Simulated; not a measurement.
**YN (Fm-3m): from the cell to its phonons**

Task: relax YN (Fm-3m), then find its harmonic phonons.

Calculated with an electronic-structure code; DFT PBEsol, scalar-relativistic, plane waves, PAW.

This is a report of a sequence of runs, with most program output left out.

### Step 1. The structure

Symmetry: Fm-3m, No. 225, cubic system. The conventional cell has a = 4.877 Å, b = 4.877 Å, c = 4.877 Å, α = 90.00°, β = 90.00°, γ = 90.00°. Y has 6 N at 2.44 Å nearest. N has 6 Y at 2.44 Å nearest. Farther neighbours and most contacts between anions are not listed.

### Step 2. Bringing the structure to rest

Harmonic phonons are second derivatives at a point where the forces vanish, and they are wanted at zero stress, so atoms and cell are relaxed first.

The input, input.yaml:

```yaml
crystal:
  lattice:
    - [0.0, 2.4385, 2.4385]
    - [2.4385, 0.0, 2.4385]
    - [2.4385, 2.4385, 0.0]
  atoms:
    - { symbol: "Y", position: [0.0, 0.0, 0.0] }
    - { symbol: "N", position: [0.5, 0.5, 0.5] }
kpoints:
  mp_grid: { grid: [12, 12, 12] }
hamiltonian:
  xc: pbesol
scf:
  occupations: { method: gaussian, width: 0.01 }
output:
  forces: true
  stress: true
  eigenvalues: true
  write_density: true
  write_potential: true
  elf: true
  volumetric_format: npy
relax:
  adjacent_minimum: "off"
  f_tol: 0.005
  max_steps: 80
  cell: { stress_tol: 0.05 }
```

Launch:

```console
dft run input.yaml --threads 4 --pin off --max-ram 7168MiB --backend cpu --events-out ev --progress --plain --runs-dir out
```

Run time: 3.1 s. Hardware: 4 threads of Arm Neoverse V1, shared host; peak memory 0.33 GiB; 10 s of CPU time.

The steps of the relaxation:

```
step  energy less that of the first step (eV)  largest force component (eV/Å)  pressure (GPa)  volume (Å³)
   1                                   0.0000                          0.0000           -2.13        29.00
   2                                  -0.0009                          0.0000            2.48        28.24
   3                                  -0.0031                          0.0000           -0.05        28.65
  4*                                  -0.0025                          0.0000           -0.08        28.65
   5                                  -0.0025                          0.0000            0.00        28.63
  6*                                  -0.0024                          0.0000            0.00        28.63
```

Relaxation steps marked * repeat the geometry before them on a plane-wave basis chosen anew for their cell, so energy and pressure can jump there. Relaxation step 2 was tried and not accepted.

Forces are held to the 48 operations that the run works with; a distortion that breaks them can't arise in this run.

```
conventional cell, symmetrised  before  after  change
                         a (Å)   4.877  4.856  -0.4 %
                         b (Å)   4.877  4.856  -0.4 %
                         c (Å)   4.877  4.856  -0.4 %
              volume (Å³/atom)   14.50  14.32  -1.3 %
```

Final coordinates:

```xyz
2
Lattice="0.0000 2.4282 2.4282 2.4282 0.0000 2.4282 2.4282 2.4282 0.0000" Properties=species:S:1:pos:R:3 pbc="T T T"
Y     0.0000    0.0000    0.0000
N     2.4282    2.4282    2.4282
```

This step gave:

```
pressure           : -0.002205 GPa
volume per atom    : 14.32 Å³
gap on the k-mesh  : 0.07552 eV
direct gap on mesh : 0.4496 eV
```

ELF in the ac plane of the conventional cell at fractional y = 0.000, with atoms of Y and N within 0.2 Å of it. It is the smooth field of the valence electrons, not physical close to the nuclei.

Ten even steps from '_' (0.09) to '@' (0.82), each cell a mean:
```
##@@##::++@@**==%%%%::==@@%%
@@@@==__++@@@@@@@@##::::##@@
++--____::++++**++--____::==
::::..______::::..______::::
%%%%**..__==##%%**::__--##%%
##@@%%::--@@@@@@@@**..++@@%%
::##%%::++@@##++@@%%::**@@==
==%%%%::==@@%%##@@##::++@@**
@@@@##::::##@@@@@@==__++@@@@
**++--____::==++--____::++++
::..______::::::::..______::
%%**::__--##%%%%%%**..__==##
@@@@**..++@@%%##@@%%::--@@@@
++@@%%::**@@==::##%%::++@@##
```
Columns run along a (4.9 Å), rows up along c (4.9 Å), edges of the conventional cell, whose origin can differ from the input's. Atoms in or near the plane, at fractional coordinates: Y at (0.00, 0.00), Y at (0.50, 0.50), N at (0.50, 0.00), N at (0.00, 0.50).

Electrostatic potential energy in the ac plane of the conventional cell at fractional y = 0.000, with atoms of Y and N within 0.2 Å of it. With pseudopotentials it is smooth inside the atoms' cores, unlike the true potential.

Ten even steps from '0' (-48 eV) to '9' (14 eV), each cell a mean:
```
01589710499720
24799976899852
67899999999987
99999988899999
89998754689999
36997411268984
03896200148960
04997200158971
68998522479997
99999876789999
88999999999998
46899998999875
12689843699741
01489600389620
```
Columns run along a (4.9 Å; values clipped at the 3rd and 97th percentile), rows up along c (4.9 Å), edges of the conventional cell, whose origin can differ from the input's. Atoms in or near the plane, at fractional coordinates: Y at (0.00, 0.00), Y at (0.50, 0.50), N at (0.50, 0.00), N at (0.00, 0.50).

Valence density in the ac plane of the conventional cell at fractional y = 0.000, with atoms of Y and N within 0.2 Å of it. It is the smooth field of the valence electrons, not physical close to the nuclei.

Ten even steps from '0' (0.1 e/Å³) to '9' (3.6 e/Å³), each cell a mean:
```
98301378510169
64100134200026
11000011000001
00000000000000
21000133200001
63101489620025
96201699930148
85101699830137
42000266410013
10000011100001
00000000000000
32000012100013
96200256310148
99301489620169
```
Columns run along a (4.9 Å), rows up along c (4.9 Å), edges of the conventional cell, whose origin can differ from the input's. Atoms in or near the plane, at fractional coordinates: Y at (0.00, 0.00), Y at (0.50, 0.50), N at (0.50, 0.00), N at (0.00, 0.50).

In this step the volume went from 14.50 to 14.32 Å³/atom.

### Step 3. Tight relaxation

Phonons need a cell at rest on their own settings, so the relaxation is repeated with tight tolerances on forces and stress on the k mesh and occupations of the first response run.

input.yaml, the sections that differ from step 2:

```yaml
crystal:
  lattice:
    - [0.0, 2.4281564098, 2.4281564098]
    - [2.4281564098, 0.0, 2.4281564098]
    - [2.4281564098, 2.4281564098, 0.0]
  atoms:
    - { symbol: "Y", position: [0.0, 0.0, 0.0] }
    - { symbol: "N", position: [0.5, 0.5, 0.5] }
output:
  forces: true
  stress: true
  eigenvalues: true
relax:
  adjacent_minimum: "off"
  f_tol: 0.001
  max_steps: 60
  cell: { stress_tol: 0.01 }
# kpoints, hamiltonian, scf: as in step 2
```

It took 1.2 s on 4 threads; peak memory 0.32 GiB; 3.8 s of CPU time.

Little changed from the start: no atom moved by 0.005 Å and no cell edge by 0.1 %.

The forces vanish by symmetry and the pressure is -0.002 GPa, within the tolerances set. The cell now holds 14.32 Å³/atom.

### Step 4. Zone-centre response

The zone centre comes first: it holds the modes that light can see, as far as symmetry allows. No field response is asked.

input.yaml: that of step 3 with these lines changed.

```diff
@@ -15,9 +15,4 @@
 output:
-  forces: true
-  stress: true
   eigenvalues: true
-relax:
-  adjacent_minimum: "off"
-  f_tol: 0.001
-  max_steps: 60
-  cell: { stress_tol: 0.01 }
+phonons:
+  method: dfpt
```

Elapsed: 3.7 s, on 4 threads; peak memory 0.45 GiB.

This step gave:

- sum-rule residual before enforcement: 2.22e-5 eV/Å²
- point group: m-3m
- highest optical mode at the zone centre (no LO-TO term): 168.2 cm⁻¹
- lowest optical zone-centre mode: 168.2 cm⁻¹

Without the LO-TO term. Patterns of degenerate modes are one choice out of their space. Modes at Γ, with each element's share of the kinetic energy:

```
mode  frequency (cm⁻¹)  symmetry  Y %  N %
   1               0.0  acoustic   86   14
   2               0.0  acoustic   86   14
   3               0.0  acoustic   86   14
   4             168.2       T1u   14   86
   5             168.2       T1u   14   86
   6             168.2       T1u   14   86
```

Displacements in mode 4 (168.2 cm⁻¹), the largest set to 1:
```
Y1   0.00  0.00 -0.16
N2   0.00  0.00  1.00
```

Before it was imposed, the acoustic sum rule was missed by 2.2e-5 eV/Å². Small misses are needed for a sound result but don't prove that mesh and cutoff are converged. The lowest optical mode is real, 168 cm⁻¹.

### Step 5. The dispersion

Stability and thermal properties need the whole zone. Linear response on a 4×4×4 q mesh gives force constants as far as a supercell of that size would.

input.yaml: that of step 4 with these lines changed.

```diff
@@ -18 +18,8 @@
   method: dfpt
+  qmesh: [4, 4, 4]
+  temperatures: { t_max: 1000, t_step: 50 }
+  qpath:
+    path:
+      - [[0.0, 0.0, 0.0], [0.5, 0.0, 0.5], [0.625, 0.25, 0.625]]
+      - [[0.375, 0.375, 0.75], [0.0, 0.0, 0.0], [0.5, 0.5, 0.5], [0.5, 0.25, 0.75], [0.5, 0.0, 0.5]]
+    npoints: 10
```

Run time: 1.9 min. Hardware: 4 threads; peak memory 1.7 GiB; 7.5 min of CPU time.

This step gave:

| Item | Value |
| --- | --- |
| sum-rule residual before enforcement | 2.21e-5 eV/Å² |
| lowest frequency on the path | 0 cm⁻¹ |
| highest frequency on the path or at a solved wavevector | 563.6 cm⁻¹ |
| mean frequency | 292.2 cm⁻¹ |
| Debye temperature (second moment) | 594 K |
| logarithmic mean frequency | 262.1 cm⁻¹ |
| lowest mode on the q mesh (acoustic modes at Γ apart) | 106.6 cm⁻¹ |
| zero-point energy per atom | 54.34 meV |
| heat capacity at 300 K | 20.86 J/(mol atoms K) |
| vibrational entropy at 300 K | 21.47 J/(mol atoms K) |

Frequencies (cm⁻¹) solved at each irreducible wavevector; negative means imaginary. Frequencies by wavevector, by row:

```
q in reciprocal lattice units  star  mode 1  mode 2  mode 3  mode 4  mode 5  mode 6
                        0 0 0     1       0       0       0   168.2   168.2   168.2
                     0 0 0.25     8   106.6   106.6   208.2   317.9   317.9   553.1
                     0 0 -0.5     4   141.3   141.3   307.2   381.2   381.2   557.1
                  0 0.25 0.25     6   125.7   125.7   195.6   270.5   270.5   526.4
                  0 0.25 -0.5    24   157.1   181.9   254.3   344.2   395.3   493.2
                 0 0.25 -0.25    12   139.1   176.8   253.9   360.9   380.8   531.5
                  0 -0.5 -0.5     3   148.9   148.9   233.6   253.9   253.9   442.2
              0.25 -0.5 -0.25     6     207   209.7   209.7   396.7   396.7   435.8
```

Interpolated from a 4×4×4 q mesh, with the LO-TO term (at Γ the limit along the path; where Γ stands inside the path, tables give the limit on arrival). The phonon branches at the labelled points (cm⁻¹):

```
    point  branch 1  branch 2  branch 3  branch 4  branch 5  branch 6
        Γ         0         0         0       168       168       491
  halfway       126       126       196       270       270       526
        X       149       149       234       254       254       442
  halfway       158       184       230       283       325       437
        U       163       220       228       340       421       441
jump to K       163       220       228       340       421       441
  halfway       116       145       222       324       353       543
        Γ         0         0         0       168       168       491
  halfway       107       107       208       318       318       553
        L       141       141       307       381       381       557
  halfway       159       179       274       380       393       520
        W       207       210       210       397       397       436
  halfway       179       187       227       322       356       432
        X       149       149       234       254       254       442
```

The phonon density of states has structure finer than the step of the table below, so its rows give means over 20 cm⁻¹, whole bins alone (the curve runs from 2.5 to 562 cm⁻¹). Peaks (cm⁻¹: height): 157.5: 0.0358, 232.5: 0.0257, 377.5: 0.0342, 537.5: 0.0165.

Tetrahedra on a 24×24×24 mesh, mean over bins of 5 cm-1. Interpolated from a 4×4×4 q mesh. The phonon density of states by wavenumber; means over each step:

```
wavenumber (cm⁻¹)  phonon density of states (1/cm⁻¹/cell)
               20                                  6.1e-5
               40                                  3.3e-4
               60                                  9.6e-4
               80                                 0.00232
              100                                 0.00504
              120                                  0.0103
              140                                  0.0225
              160                                  0.0318
              180                                  0.0191
              200                                  0.0132
              220                                  0.0106
              240                                  0.0174
              260                                  0.0142
              280                                  0.0120
              300                                 0.00983
              320                                 0.00962
              340                                  0.0122
              360                                  0.0172
              380                                  0.0277
              400                                  0.0128
              420                                 0.00152
              440                                 0.00448
              460                                 0.00462
              480                                 0.00531
              500                                 0.00694
              520                                  0.0102
              540                                  0.0139
```

Phonopy on the run's constants, 21x21x21 mesh, Gaussian sigma 4.3 cm-1. Interpolated from a 4×4×4 q mesh. Partial phonon density of states against wavenumber; read off at these points; values in 1/cm⁻¹/cell:

```
wavenumber (cm⁻¹)        N        Y
              0.0        0   2.0e-5
             20.0        0   2.8e-5
             40.0   2.2e-5   2.2e-4
             60.0   5.0e-5   7.0e-4
             80.0   1.1e-4  0.00197
            100.0   1.6e-4  0.00475
            120.0   2.4e-4   0.0101
            140.0   2.7e-4   0.0225
            160.0   4.0e-4   0.0337
            180.0   4.4e-4   0.0178
            200.0   8.3e-4   0.0124
            220.0  0.00101  0.00780
            231.6  0.00182   0.0184
            240.0  0.00148   0.0148
            260.0  0.00299   0.0113
            280.0  0.00658  0.00576
            300.0  0.00799  0.00219
            320.0  0.00954   1.2e-4
            340.0   0.0134   1.2e-4
            360.0   0.0157   1.2e-4
            380.0   0.0308   2.8e-4
            400.0   0.0121   2.0e-4
            420.0  0.00125   3.1e-5
            440.0  0.00487   1.4e-4
            460.0  0.00439   9.5e-5
            480.0  0.00462   9.8e-5
            500.0  0.00650   1.8e-4
            520.0  0.00962   3.7e-4
            537.4   0.0148   8.6e-4
            540.0   0.0141   8.1e-4
            560.0  0.00383   1.6e-4
            580.0        0        0
```

Second derivatives of the energy by pair, one row for each kind of neighbour of each atom listed. Each entry sums the pair over the periodic images of the supercell that the q mesh stands for, and in a polar crystal it holds the long-range dipole part too. Force constants by pair, by row:

```
atom  neighbour  distance (Å)  third of the trace (eV/Å²)  along the pair's line (eV/Å²)
  Y1     itself             0                       12.82                              –
  Y1          N         2.428                     -0.8714                         0.0167
  Y1          Y         3.434                     -0.5644                         -3.168
  Y1          N         4.206                     -0.0418                         0.4034
  Y1          Y         4.856                     -0.3864                         -1.293
  Y1          N          5.43                      0.1221                         0.4933
  Y1          Y         5.948                     -0.0241                        -0.1878
  Y1          Y         6.868                     -0.0795                        -0.3657
  Y1          N         7.284                      0.0406                         0.1188
  N2     itself             0                        8.47                              –
  N2          Y         2.428                     -0.8714                         0.0167
  N2          N         3.434                     -0.1495                         -1.299
  N2          Y         4.206                     -0.0418                         0.4034
  N2          N         4.856                      -0.481                         -1.296
  N2          Y          5.43                      0.1221                         0.4933
  N2          N         5.948                     -0.0108                        -0.1336
  N2          N         6.868                     -0.1625                        -0.4817
  N2          Y         7.284                      0.0406                         0.1188
```

[end of part 1 of 2]

[Logs are printed without paths, hosts, clocks, repeated set-up lines and the standing remarks that a program may print on its own settings, such as how far it seeks lower states.]

[Hosts, paths, dates, database ids (printed as entryN), source tags and the programs' standing remarks are cut or masked in the printed files.]
